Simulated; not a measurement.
# Locating the muon in BaF2

Positive muons stop in BaF2. The zero-field polarisation below is simulated for a site relaxed by PBE, from the dipoles of the nearest spin-1/2 nuclei alone.

Zero field, powder, muon with the nuclei of the cluster table alone, static positions. Table of muon polarisation, P(t) by time:

```tsv
time (μs)	muon polarisation, P(t)
0.0	1
0.5	0.541
1.0	0.134
1.5	0.495
2.0	0.640
2.5	0.319
3.0	0.353
3.5	0.481
4.0	0.216
4.5	0.280
5.0	0.730
5.5	0.535
6.0	0.0621
6.5	0.404
7.0	0.838
7.5	0.442
8.0	0.129
8.5	0.454
9.0	0.529
9.5	0.310
10.0	0.473
10.5	0.540
11.0	0.201
11.5	0.371
12.0	0.936
12.5	0.708
13.0	0.139
13.5	0.385
14.0	0.763
14.5	0.439
15.0	0.216
```

**Question.** Which nuclei are coupled to the muon, and how far away are they?

The cluster is ¹⁹F at 1.10 Å and ¹⁹F at 1.20 Å. The muon's nearest atoms: F 1.10 Å, F 1.20 Å, Ba 2.59 Å, Ba 2.66 Å. Other geometries may fit nearly as well.

Measured cost of this study's runs, whether or not they are used above (relaxation of atoms and fields at the nuclei, Ba8HF16, 25 atoms, k-mesh 2×2×2, cutoff 420 eV), all on 2 threads of Arm Neoverse V1, shared host:

| level | charge | runs | wall time |
| --- | --- | --- | --- |
| PBE | +1 | 2 | 2.1 to 2.9 min each |
| PBE, spin-polarised | 0 | 2 | 3.2 to 16 min each |

[Logs are printed without paths, hosts, clocks, repeated set-up lines and the standing remarks that a program may print on its own settings, such as how far it seeks lower states.]

[Hosts, paths, dates, database ids (printed as entryN), source tags and the programs' standing remarks are cut or masked in the printed files.]
